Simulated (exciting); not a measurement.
# B K-edge absorption of AlBO3, all-electron BSE, part 2 of 2

Aim: the B K absorption edge of AlBO3 with the electron–hole interaction treated explicitly, and what each term of the kernel does.

exciting sodium; X-ray absorption, core-level Bethe-Salpeter equation, exchange and statically screened direct term, Tamm-Dancoff, all-electron LAPW+lo LDA.

So far. Step 6 (Exchange alone): Maxima (height): 1.7 eV (0.44), 11.4 eV (0.39) and 13.7 eV (0.48). The spectrum differs from the independent-particle run by 19 % r.m.s. Moving the earlier curve by +0.4 eV leaves 8 %. The highest maximum lies at 13.7 eV (0.48), against 1.0 eV (0.45). Step 7 (Direct term alone): Maxima (height): -5.5 eV (1.02), 1.9 eV (0.58) and 8.7 eV (0.16). Against the singlet run the r.m.s. difference is 47 %. Moving the earlier curve by -0.5 eV leaves 9 %.

## (9) A changed run

In this try the input is made faulty on purpose, to show what that does.

The input, input.xml:

```
<input>
  <title>AlBO3</title>
  <structure speciespath="." autormt="false" epslat="1.0e-5">
    <crystal>
      <basevect>4.2176797368 2.4350785314 8.6580951928</basevect>
      <basevect>-4.2176797368 2.4350785314 8.6580951928</basevect>
      <basevect>0.0000000000 -4.8701570628 8.6580951928</basevect>
    </crystal>
    <species speciesfile="Al.xml" rmt="1.833">
      <atom coord="0.5000000000 0.5000000000 0.5000000000"/>
      <atom coord="0.0000000000 0.0000000000 0.0000000000"/>
    </species>
    <species speciesfile="O.xml" rmt="1.264">
      <atom coord="0.4409800000 0.7500000000 0.0590200000"/>
      <atom coord="0.7500000000 0.0590200000 0.4409800000"/>
      <atom coord="0.0590200000 0.4409800000 0.7500000000"/>
      <atom coord="0.5590200000 0.2500000000 0.9409800000"/>
      <atom coord="0.2500000000 0.9409800000 0.5590200000"/>
      <atom coord="0.9409800000 0.5590200000 0.2500000000"/>
    </species>
    <species speciesfile="B.xml" rmt="1.264">
      <atom coord="0.7500000000 0.7500000000 0.7500000000"/>
      <atom coord="0.2500000000 0.2500000000 0.2500000000"/>
    </species>
  </structure>
  <groundstate do="skip" xctype="LDA_PW" ngridk="3 3 3" rgkmax="6.5" gmaxvr="14" nempty="8" swidth="0.001" maxscl="100" epsengy="1e-5"/>
  <xs xstype="BSE" ngridk="3 3 3" ngridq="3 3 3" vkloff="0.097 0.273 0.493" rgkmax="6.5" nempty="5" gqmax="3" lmaxapwwf="5" lmaxemat="2" broad="0.01654" tevout="true">
    <energywindow intv="6.023 7.640" points="439"/>
    <screening screentype="full" nempty="55"/>
    <BSE xas="true" xasspecies="3" xasatom="1" xasedge="K" bsetype="singlet" nstlxas="1 1"/>
    <qpointset>
      <qpoint>0 0 0</qpoint>
    </qpointset>
    <plan>
      <doonly task="writepmatxs"/>
      <doonly task="scrcoulint"/>
      <doonly task="exccoulint"/>
    </plan>
  </xs>
</input>
```

The input, input.xml for the last start (plan only):

```
  <plan>
    <doonly task="bse"/>
  </plan>
```

On the command line:

```
$ OMP_NUM_THREADS=1 mpirun -n 2 exciting
$ OMP_NUM_THREADS=2 exciting
```

Numbers of over 12 decimals in the logs are rounded to 6 here.

Log:

```text
| EXCITING SODIUM started for task writepmatxs ( 320)                          =
Info(writepmatxs): Momentum matrix elements finished
| EXCITING SODIUM started for task scrcoulint ( 440)                           =
Info(scrcoulintlauncher): Setting up screened Coulomb interaction matrix W.
Info(scrcoulintlauncher): Using momentum transfer vectors from list :   1 to  1
Info(scrcoulintlauncher): Calculating screened Coulomb interaction matrix W
Info(scrcoulintlauncher): Momentum transfer list index: iqmt=  1
[...]
Info(setup_bse_block): Setting up RR part of hamiltonian
Info(setup_bse_block): Singlet spin state
Info(bse): Diagonalizing RR Hamiltonian (TDA)
Info(bse): Invoking Lapack routine ZHEEVR
        54 eigen solutions found in the interval:
         i1=       1 i2=      54
Info(bse): Writing excition energies and oscillator strengths to text file.
Info(makespectrum_dist): Making spectrum using formula for coupling with time reversed AR basis.
Info(makespectrum_dist): Using formalism for vanishing momentum transfer.
Info(writederived): Writing quantities derived from the macroscopic dielectric function.
Info(bselauncher): Spectrum finished for iqmt=  1
Info(bselauncher): All done for BSE type singlet
```

Run time: 1.9 min. Hardware: 2 MPI ranks of Arm Neoverse V1, shared host.

The input has a fault: far too few conduction bands in the BSE. The spectrum differs from the singlet run by 100 % r.m.s. The highest maximum lies at -2.6 eV (0.35), against -5.0 eV (1.00). The first bright state moves from -5.02 to -2.54 eV. Transitions to the missing bands are absent and can't mix into the lines that are left.

```
E (eV)  first run  this run
  -8.0       0.03      0.00
  -7.0       0.05      0.00
  -6.0       0.18      0.01
  -5.0       1.00      0.01
  -4.0       0.17      0.03
  -3.0       0.06      0.18
  -2.0       0.04      0.15
  -1.0       0.04      0.03
   0.0       0.08      0.02
   1.0       0.17      0.01
   2.0       0.46      0.00
   3.0       0.46      0.00
   4.0       0.37      0.00
   5.0       0.27      0.00
   6.0       0.24      0.00
   7.0       0.21      0.00
   8.0       0.16      0.00
   9.0       0.18      0.00
  10.0       0.11      0.00
  11.0       0.10      0.00
  12.0       0.08      0.00
  13.0       0.06      0.00
  14.0       0.08      0.00
```

## (10) Another input

In this try the input is made faulty on purpose, to show what that does.

Changes to input.xml since step 9:

```diff
@@ -26,6 +26,6 @@
   <groundstate do="skip" xctype="LDA_PW" ngridk="3 3 3" rgkmax="6.5" gmaxvr="14" nempty="8" swidth="0.001" maxscl="100" epsengy="1e-5"/>
-  <xs xstype="BSE" ngridk="3 3 3" ngridq="3 3 3" vkloff="0.097 0.273 0.493" rgkmax="6.5" nempty="5" gqmax="3" lmaxapwwf="5" lmaxemat="2" broad="0.01654" tevout="true">
+  <xs xstype="BSE" ngridk="2 2 2" ngridq="2 2 2" vkloff="0 0 0" rgkmax="6.5" nempty="32" gqmax="3" lmaxapwwf="5" lmaxemat="2" broad="0.01654" tevout="true">
     <energywindow intv="6.023 7.640" points="439"/>
     <screening screentype="full" nempty="55"/>
-    <BSE xas="true" xasspecies="3" xasatom="1" xasedge="K" bsetype="singlet" nstlxas="1 1"/>
+    <BSE xas="true" xasspecies="3" xasatom="1" xasedge="K" bsetype="singlet" nstlxas="1 28"/>
     <qpointset>
@@ -34,3 +34,7 @@
     <plan>
+      <doonly task="xsgeneigvec"/>
       <doonly task="writepmatxs"/>
+      <doonly task="scrgeneigvec"/>
+      <doonly task="scrwritepmat"/>
+      <doonly task="screen"/>
       <doonly task="scrcoulint"/>
```

The input, input.xml for the last start (plan only):

```
  <plan>
    <doonly task="bse"/>
  </plan>
```

Log:

```text
| EXCITING SODIUM started for task xsgeneigvec ( 301)                          =
One-shot GS runs for BSE calculations
One-shot GS runs for k+qmt/2 grids
Info(xsgeneigvec): Generating eigenvectors for Q-point      1
Info(xsgeneigvec): Generation of eigenvectors finished
| EXCITING SODIUM started for task writepmatxs ( 320)                          =
Info(writepmatxs): Momentum matrix elements finished
| EXCITING SODIUM started for task scrgeneigvec ( 401)                         =
One-shot GS runs for BSE calculations
One-shot GS runs for k+qmt/2 grids
[...]
Info(setup_bse_block): Setting up RR part of hamiltonian
Info(setup_bse_block): Singlet spin state
Info(bse): Diagonalizing RR Hamiltonian (TDA)
Info(bse): Invoking Lapack routine ZHEEVR
       448 eigen solutions found in the interval:
         i1=       1 i2=     448
Info(bse): Writing excition energies and oscillator strengths to text file.
Info(makespectrum_dist): Making spectrum using formula for coupling with time reversed AR basis.
Info(makespectrum_dist): Using formalism for vanishing momentum transfer.
Info(writederived): Writing quantities derived from the macroscopic dielectric function.
Info(bselauncher): Spectrum finished for iqmt=  1
Info(bselauncher): All done for BSE type singlet
```

Run time: 5.7 min. Hardware: 2 MPI ranks.

The input has a fault: a coarse mesh through the zone centre samples only symmetric points. In all it changes the k mesh from 3×3×3 to 2×2×2 and mesh offset from shifted to 0 0 0. Against the singlet run the r.m.s. difference is 27 %. The first bright state moves from -5.02 to -4.88 eV. The lowest bare transition of this run lies at 0.18 eV, against 0.07. A coarse mesh samples few band energies, and it inflates the long-range part of the attraction. Symmetric points repeat the same band energies.

| E (eV) | first run | this run |
| --- | --- | --- |
| -8.0 | 0.03 | 0.02 |
| -7.0 | 0.05 | 0.05 |
| -6.0 | 0.18 | 0.14 |
| -5.0 | 1.00 | 0.92 |
| -4.0 | 0.17 | 0.21 |
| -3.0 | 0.06 | 0.06 |
| -2.0 | 0.04 | 0.04 |
| -1.0 | 0.04 | 0.05 |
| 0.0 | 0.08 | 0.08 |
| 1.0 | 0.17 | 0.17 |
| 2.0 | 0.46 | 0.51 |
| 3.0 | 0.46 | 0.29 |
| 4.0 | 0.37 | 0.41 |
| 5.0 | 0.27 | 0.31 |
| 6.0 | 0.24 | 0.21 |
| 7.0 | 0.21 | 0.20 |
| 8.0 | 0.16 | 0.18 |
| 9.0 | 0.18 | 0.17 |
| 10.0 | 0.11 | 0.07 |
| 11.0 | 0.10 | 0.09 |
| 12.0 | 0.08 | 0.10 |
| 13.0 | 0.06 | 0.06 |
| 14.0 | 0.08 | 0.07 |

## (11) The levels of theory side by side

```
      level  curve passes 0.15 (eV)  highest maximum (eV)  its height
         IP                     0.0                   1.0        0.45
        RPA                     0.3                  13.7        0.48
direct only                    -6.6                  -5.5        1.02
    singlet                    -6.1                  -5.0        1.00
```

```csv
E (eV),IP,RPA,direct only,singlet
-9.0,0.00,0.00,0.02,0.02
-8.0,0.00,0.00,0.04,0.03
-7.0,0.00,0.00,0.09,0.05
-6.0,0.00,0.00,0.46,0.18
-5.0,0.01,0.01,0.46,1.00
-4.0,0.01,0.01,0.09,0.17
-3.0,0.01,0.01,0.04,0.06
-2.0,0.02,0.02,0.04,0.04
-1.0,0.04,0.03,0.05,0.04
0.0,0.17,0.10,0.10,0.08
1.0,0.45,0.33,0.25,0.17
2.0,0.26,0.39,0.57,0.46
3.0,0.08,0.10,0.45,0.46
4.0,0.09,0.09,0.32,0.37
5.0,0.10,0.10,0.23,0.27
6.0,0.12,0.11,0.21,0.24
7.0,0.14,0.12,0.18,0.21
8.0,0.17,0.14,0.14,0.16
9.0,0.23,0.20,0.16,0.18
10.0,0.26,0.22,0.10,0.11
11.0,0.40,0.36,0.09,0.10
12.0,0.38,0.37,0.07,0.08
13.0,0.41,0.40,0.05,0.06
14.0,0.34,0.42,0.08,0.08
```

## (12) What came out

| Property | Result |
| --- | --- |
| absorber and edge | B K, atom 9 |
| surroundings | 3 O at 1.38 Å (trigonal planar, site symmetry 32) |
| first bright state | -5.02 eV from the Kohn–Sham onset, on this mesh |
| highest maximum | -5.0 eV |
| cost of the BSE run | 26 min on 2 MPI ranks of Arm Neoverse V1, shared host; the last task ran on as many threads |

What this shows: Is a core exciton bound? Yes on this mesh: the first bright state (over 5 % of the brightest) lies at -5.02 eV from the Kohn–Sham onset and at -5.09 eV from the lowest bare transition of its own mesh; weaker or dark states reach down to -5.50 eV. Changing the half width (eV) from 0.45 to 1.35 alters the spectrum by 42 % r.m.s. Exchange alone changes the independent-particle spectrum by 19 % r.m.s. Leaving exchange out of the full kernel changes the spectrum by 47 % r.m.s. Binding energies aren't converged on 27 k points, and fine structure above the first lines is partly noise of the mesh. The kernel cutoff is low for a compact core orbital, so the effect of exchange is a lower bound. The zero comes from the unshifted 3×3×3 ground-state mesh; it is exact only where the band minimum lies on that mesh. The Kohn–Sham onset, 176 eV, is no photon energy (tabulated edge of the element: 188 eV): the scale needs a rigid shift. Bands and screening come from semilocal DFT, whose small gap overscreens. Vibrations and energy-dependent lifetimes are left out. The structure is a published determination, not relaxed.

[Banner, clock and machine lines of the logs are left out without a mark of their own.]

[Logs are printed without paths, hosts, clocks, repeated set-up lines and the standing remarks that a program may print on its own settings, such as how far it seeks lower states.]

[Hosts, paths, dates, database ids (printed as entryN), source tags and the programs' standing remarks are cut or masked in the printed files.]
